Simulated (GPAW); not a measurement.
## Cost against accuracy in the optics of MgTe

Settings are changed, step by step, from a base run on MgTe.

Main program and level: GPAW 26.7.0; DFT, LDA, plane-wave PAW (GPAW data sets), scalar-relativistic, RPA, optical limit.

Report form: the programs' logs are mostly left out.

## 1. The structure

It takes space group F-43m (No. 216, cubic). Conventional cell: a = 6.464 Å, b = 6.464 Å, c = 6.464 Å, α = 90.00°, β = 90.00°, γ = 90.00°. Nearest to Te lie 4 Mg at 2.80 Å. Nearest to Mg lie 4 Te at 2.80 Å. Farther neighbours and most contacts between anions are not listed.

## 2. Ground state

The self-consistent density comes first; it also tells whether there is a gap, which decides the occupations and the need for a Drude term.

This step: DFT, LDA, plane-wave PAW (GPAW data sets), scalar-relativistic, ground state (GPAW 26.7.0).

The input, gs.py:

```python
from ase import Atoms
from ase.dft.bandgap import bandgap
from gpaw import GPAW, PW, FermiDirac

atoms = Atoms(['Te', 'Mg'],
              cell=[[0.000000000000, 3.231998823900, 3.231998823900],
                    [3.231998823900, 0.000000000000, 3.231998823900],
                    [3.231998823900, 3.231998823900, 0.000000000000]],
              scaled_positions=[[0.250000000000, 0.250000000000, 0.250000000000],
                                [0.000000000000, 0.000000000000, 0.000000000000]],
              pbc=[True, True, True])
atoms.calc = GPAW(mode=PW(450), xc='LDA', kpts={'size': (6, 6, 6), 'gamma': True},
                  occupations=FermiDirac(0.05), maxiter=150, txt='gs.txt')
print('energy (eV)', atoms.get_potential_energy())
print('Fermi level (eV)', atoms.calc.get_fermi_level())
print('valence electrons', atoms.calc.get_number_of_electrons())
print('gap (eV)', bandgap(atoms.calc, output=None)[0])
print('direct gap (eV)', bandgap(atoms.calc, direct=True, output=None)[0])
atoms.calc.write('gs.gpw')
```

Run with:

```
OMP_NUM_THREADS=1 python gs.py
```

It took 4.6 s on 1 thread of Arm Neoverse V2, shared host; peak memory 0.14 GiB.

Numbers from this step:

* energy: -7.419 eV
* Fermi energy: 2.791 eV
* gap on the k-mesh: 2.195 eV
* direct gap on the mesh: 2.195 eV
* electrons: 16

There is a gap, 2.20 eV on this mesh (points off the mesh can give less), so no carriers' term is needed.

## 3. Bands for the response

At the fixed density, many empty bands are solved on the mesh of the response, since the spectrum sums over them.

This step: DFT, LDA, plane-wave PAW (GPAW data sets), scalar-relativistic, bands at fixed density (GPAW 26.7.0).

The input, nscf.py:

```python
from ase.dft.bandgap import bandgap
from gpaw import GPAW, FermiDirac

calc = GPAW('gs.gpw').fixed_density(kpts={'size': (16, 16, 16), 'gamma': True}, nbands=47, convergence={'bands': 41},
                                    occupations=FermiDirac(0.001), txt='nscf.txt')
print('gap (eV)', bandgap(calc, output=None)[0])
print('direct gap (eV)', bandgap(calc, direct=True, output=None)[0])
print('top band over the Fermi level (eV)', min(calc.get_eigenvalues(kpt=k)[40] for k in range(len(calc.get_ibz_k_points()))) - calc.get_fermi_level())
calc.write('full.gpw', mode='all')
```

Run with:

```
OMP_NUM_THREADS=1 python nscf.py
```

Run time: 3.6 min. Hardware: 1 thread; peak memory 0.35 GiB.

## 4. Dielectric function, RPA

Transitions between filled and empty bands, summed over the zone, give the optical response, so mesh, band count and broadening shape it.

The induced potential is part of this response.

This step: DFT, LDA, plane-wave PAW (GPAW data sets), scalar-relativistic, RPA, optical limit (GPAW 26.7.0).

The input, df.py:

```python
from gpaw.response.df import DielectricFunction

df = DielectricFunction('full.gpw', frequencies={'type': 'nonlinear', 'domega0': 0.03, 'omega2': 8},
                        ecut=50,
                        eta=0.1,
                        nbands=41,
                        txt='df.txt')
for direction in ['x']:
    df.get_dielectric_function(xc='RPA', direction=direction, filename=f'df_{direction}.csv')
```

Run with:

```
OMP_NUM_THREADS=1 python df.py
```

It took 22 s on 1 thread; peak memory 0.3 GiB.

Read-outs, printed or worked out from the files:

```
electronic dielectric constant ε∞, mean over x, y and z (by symmetry where fewer were run) : 5.175
main peak of Im epsilon, first axis                                                        : 4.531 eV
```

Values under the direct gap are tails of Lorentzian lines. The Im ε, E ∥ x by photon energy; read off at these points:

photon energy (eV), Im ε, E ∥ x and a bar:
```
     0.00        0.0 
     0.50        0.0 
     1.00        0.0 
     1.50        0.1 
     2.00        0.2 
     2.50        0.9 ##
     3.00        1.6 ####
     3.50        3.8 #########
     4.00        6.3 ###############
     4.50       13.1 ##############################
     5.00        7.7 ##################
     5.50        5.3 ############
     6.00        5.4 ############
     6.28        6.3 ##############
     6.50        4.7 ###########
     7.00        3.7 ########
     7.50        3.6 ########
     8.00        2.4 #####
     8.50        2.3 #####
     9.00        1.6 ####
     9.50        1.4 ###
    10.00        1.1 ###
    10.50        0.9 ##
    11.00        0.6 #
    11.50        0.5 #
    12.00        0.5 #
    12.50        0.4 #
    13.00        0.4 #
    13.50        0.4 #
    14.00        0.3 #
    14.50        0.4 #
```

The Im ε, E ∥ x has its highest peak at 4.52 eV. 

## 5. Scissors of 0.5 eV

The gap is opened by hand; the transitions move up and the static response falls.

Changes to df.py since step 4:

```diff
@@ -6,2 +6,3 @@
                         nbands=41,
+                        eshift=0.5,
                         txt='df.txt')
```

Run with:

```
OMP_NUM_THREADS=1 python df.py
```

Wall time 22 s (1 thread); peak memory 0.3 GiB.

Read-outs, printed or worked out from the files:

| Item | Value |
| --- | --- |
| electronic dielectric constant ε∞, mean over x, y and z (by symmetry where fewer were run) | 4.818 |
| main peak of Im epsilon, first axis | 5.034 eV |

The runs together. Im ε against photon energy; read off at these points:

| photon energy (eV) | base run | scissors of 0.5 eV |
| --- | --- | --- |
| 0.00 | 0 | 0 |
| 0.50 | 0.0194 | 0.0137 |
| 1.00 | 0.0430 | 0.0296 |
| 1.50 | 0.0798 | 0.0510 |
| 2.00 | 0.182 | 0.0862 |
| 2.50 | 0.887 | 0.187 |
| 3.00 | 1.65 | 0.894 |
| 3.50 | 3.85 | 1.65 |
| 4.00 | 6.35 | 3.86 |
| 4.50 | 13.1 | 6.37 |
| 5.00 | 7.66 | 13.1 |
| 5.50 | 5.29 | 7.70 |
| 6.00 | 5.41 | 5.32 |
| 6.28 | 6.33 | 4.94 |
| 6.50 | 4.70 | 5.45 |
| 7.00 | 3.68 | 4.77 |
| 7.50 | 3.61 | 3.71 |
| 8.00 | 2.38 | 3.62 |
| 8.50 | 2.32 | 2.41 |
| 9.00 | 1.59 | 2.35 |
| 9.50 | 1.38 | 1.62 |
| 10.00 | 1.12 | 1.41 |
| 10.50 | 0.904 | 1.14 |
| 11.00 | 0.609 | 0.916 |
| 11.50 | 0.502 | 0.620 |
| 12.00 | 0.480 | 0.513 |
| 12.50 | 0.438 | 0.487 |
| 13.00 | 0.409 | 0.445 |
| 13.50 | 0.361 | 0.415 |
| 14.00 | 0.298 | 0.367 |
| 14.50 | 0.366 | 0.303 |

ε∞ goes from 5.17 to 4.82 and the main peak goes from 4.53 to 5.03 eV, at about the same cost with the bands' step included (this step alone took 22 s, against 22 s).

The Im ε (base run) has its highest peak at 4.52 eV. 

## 6. Local-field cutoff, 100 eV

Local fields come from the short-wavelength part of the response; the cutoff sets how many plane waves describe it.

The input, df.py:

```python
from gpaw.response.df import DielectricFunction

df = DielectricFunction('full.gpw', frequencies={'type': 'nonlinear', 'domega0': 0.03, 'omega2': 8},
                        ecut=100,
                        eta=0.1,
                        nbands=41,
                        txt='df.txt')
for direction in ['x']:
    df.get_dielectric_function(xc='RPA', direction=direction, filename=f'df_{direction}.csv')
```

Run with:

```
OMP_NUM_THREADS=1 python df.py
```

Elapsed: 31 s, on 1 thread; peak memory 0.92 GiB.

This step gave:

- electronic dielectric constant ε∞, mean over x, y and z (by symmetry where fewer were run): 5.164
- main peak of Im epsilon, first axis: 4.532 eV

The runs together. The Im ε by photon energy; read off at these points:

```
photon energy (eV)  base run  local-field cutoff, 100 eV
              0.00         0                           0
              0.50    0.0194                      0.0193
              1.00    0.0430                      0.0428
              1.50    0.0798                      0.0794
              2.00     0.182                       0.181
              2.50     0.887                       0.882
              3.00      1.65                        1.64
              3.50      3.85                        3.82
              4.00      6.35                        6.30
              4.50      13.1                        13.1
              5.00      7.66                        7.66
              5.50      5.29                        5.28
              6.00      5.41                        5.41
              6.28      6.33                        6.33
              6.50      4.70                        4.70
              7.00      3.68                        3.68
              7.50      3.61                        3.61
              8.00      2.38                        2.38
              8.50      2.32                        2.32
              9.00      1.59                        1.60
              9.50      1.38                        1.38
             10.00      1.12                        1.12
             10.50     0.904                       0.904
             11.00     0.609                       0.609
             11.50     0.502                       0.503
             12.00     0.480                       0.480
             12.50     0.438                       0.438
             13.00     0.409                       0.409
             13.50     0.361                       0.361
             14.00     0.298                       0.298
             14.50     0.366                       0.365
```

ε∞ goes from 5.17 to 5.16 and the main peak stays at 4.53 eV, at about the same cost with the bands' step included (this step alone took 31 s, against 22 s).

The Im ε (base run) has its highest peak at 4.52 eV. 

## 7. Another setting tried

In this try the input is made faulty on purpose, to show what that does.

Changes to df.py since step 6:

```diff
@@ -3,4 +3,4 @@
 df = DielectricFunction('full.gpw', frequencies={'type': 'nonlinear', 'domega0': 0.03, 'omega2': 8},
-                        ecut=100,
-                        eta=0.1,
+                        ecut=50,
+                        eta=0.005,
                         nbands=41,
```

Run with:

```
OMP_NUM_THREADS=1 python df.py
```

Run time: 22 s. Hardware: 1 thread; peak memory 0.3 GiB.

The run finished. A setting was moved off its sound value on purpose, so it serves as a test and not as the result.

The fault put into the input: a broadening far under the mesh's level spacing.

The cure is to go back to the base run's input.

ε∞ hardly moves (5.175 to 5.177), at about the same cost with the bands' step included (this step alone took 22 s, against 22 s). The lines are 0.005 eV wide here and 0.1 eV there, which moves peaks by itself.

The Im ε has structure finer than the step of the table below, so its rows give means over 0.5 eV, whole bins alone (the curve runs from 0 to 15.0 eV). Peaks (eV: height): sound run 4.52: 13.4; this run 3.76: 11.1, 4.02: 10.4, 4.52: 25.2, 5.42: 6.77, 5.66: 6.81, 6.33: 8.35, 6.71: 6.90.

The runs together. Table of Im ε by photon energy; means over each step:

```
photon energy (eV)  sound run  this run
               0.5     0.0195    9.8e-4
               1.0     0.0435   0.00218
               1.5     0.0816   0.00410
               2.0      0.214    0.0772
               2.5      0.795     0.660
               3.0       1.46      1.19
               3.5       3.78      3.73
               4.0       6.40      6.39
               4.5       11.0      12.7
               5.0       7.70      7.78
               5.5       5.31      5.07
               6.0       5.48      5.50
               6.5       5.35      5.60
               7.0       3.92      3.86
               7.5       3.19      3.23
               8.0       2.43      2.35
               8.5       2.24      2.27
               9.0       1.65      1.57
               9.5       1.37      1.35
              10.0       1.11      1.10
              10.5      0.885     0.861
              11.0      0.620     0.557
              11.5      0.519     0.482
              12.0      0.474     0.454
              12.5      0.426     0.395
              13.0      0.409     0.398
              13.5      0.362     0.349
              14.0      0.301     0.269
              14.5      0.357     0.350
```

## 8. Tetrahedron sum

Tetrahedron integration interpolates energies linearly between mesh points.

Changes to df.py since step 7:

```diff
@@ -4,4 +4,5 @@
                         ecut=50,
-                        eta=0.005,
+                        eta=0.1,
                         nbands=41,
+                        integrationmode='tetrahedron integration',
                         txt='df.txt')
```

Run with:

```
OMP_NUM_THREADS=1 python df.py
```

It took 26 s on 1 thread; peak memory 0.31 GiB.

Numbers from this step:

| Quantity | Value |
| --- | --- |
| electronic dielectric constant ε∞, mean over x, y and z (by symmetry where fewer were run) | 5.149 |
| main peak of Im epsilon, first axis | 4.571 eV |

The tetrahedron sum gives smoother curves; where it departs from the point sum, at least one of the two isn't converged on this mesh.

The runs together. The Im ε by photon energy; read off at these points:

| photon energy (eV) | base run | tetrahedron sum |
| --- | --- | --- |
| 0.00 | 0 | 0 |
| 0.50 | 0.0194 | 0.0187 |
| 1.00 | 0.0430 | 0.0413 |
| 1.50 | 0.0798 | 0.0752 |
| 2.00 | 0.182 | 0.150 |
| 2.50 | 0.887 | 0.737 |
| 3.00 | 1.65 | 1.40 |
| 3.50 | 3.85 | 3.15 |
| 4.00 | 6.35 | 6.29 |
| 4.50 | 13.1 | 12.0 |
| 4.56 | 13.3 | 12.7 |
| 5.00 | 7.66 | 7.90 |
| 5.50 | 5.29 | 4.99 |
| 6.00 | 5.41 | 5.50 |
| 6.28 | 6.33 | 5.89 |
| 6.50 | 4.70 | 5.35 |
| 7.00 | 3.68 | 4.12 |
| 7.50 | 3.61 | 3.05 |
| 8.00 | 2.38 | 2.53 |
| 8.50 | 2.32 | 2.18 |
| 9.00 | 1.59 | 1.70 |
| 9.50 | 1.38 | 1.36 |
| 10.00 | 1.12 | 1.15 |
| 10.50 | 0.904 | 0.868 |
| 11.00 | 0.609 | 0.647 |
| 11.50 | 0.502 | 0.513 |
| 12.00 | 0.480 | 0.470 |
| 12.50 | 0.438 | 0.415 |
| 13.00 | 0.409 | 0.409 |
| 13.50 | 0.361 | 0.385 |
| 14.00 | 0.298 | 0.308 |
| 14.50 | 0.366 | 0.346 |

ε∞ goes from 5.17 to 5.15 and the main peak goes from 4.53 to 4.57 eV, at about the same cost with the bands' step included (this step alone took 26 s, against 22 s).

## 9. The ladder

Missteps, static runs and runs along another axis are left out of this table.

Times include the step that made the bands; memory is that of the last step alone.

Times are for 1 thread of Arm Neoverse V2, shared host. The series side by side:

| no. | run | electronic dielectric constant ε∞, mean over x, y and z (by symmetry where fewer were run) | main peak of Im epsilon, first axis (eV) | time | memory (GiB) |
| --- | --- | --- | --- | --- | --- |
| 1 | dielectric function, RPA | 5.175 | 4.531 | 3.9 min | 0.3 |
| 2 | scissors of 0.5 eV | 4.818 | 5.034 | 3.9 min | 0.3 |
| 3 | local-field cutoff, 100 eV | 5.164 | 4.532 | 4.1 min | 0.92 |
| 4 | tetrahedron sum | 5.149 | 4.571 | 4 min | 0.31 |

## 10. Outcome

* electronic dielectric constant ε∞, mean over x, y and z (by symmetry where fewer were run) (RPA): 5.17
* main peak of Im epsilon, first axis: 4.53 eV

**Reading.** ε∞, missteps apart, moves most in “scissors of 0.5 eV” (-7 %). It changes by under 1 % in “tetrahedron sum” and “local-field cutoff, 100 eV”. On the mesh the gap is 2.20 eV and the least direct gap 2.20 eV. Across the runs of step 9 the electronic dielectric constant ε∞, mean over x, y and z (by symmetry where fewer were run) runs from 4.82 (scissors of 0.5 eV) to 5.17 (dielectric function, RPA). Excitons and phonon-assisted transitions are missing; LDA gaps are as a rule too small, which pulls the onset down and ε∞ up. Spin-orbit coupling is left out although heavy atoms are present. The sum runs over mesh points, so small or evenly spaced maxima can still be ripples of the mesh.

[Machine, clock and banner lines and Python warnings are left out of the logs.]

[Logs are printed without paths, hosts, clocks, repeated set-up lines and the standing remarks that a program may print on its own settings, such as how far it seeks lower states.]

[Hosts, paths, dates, database ids (printed as entryN), source tags and the programs' standing remarks are cut or masked in the printed files.]
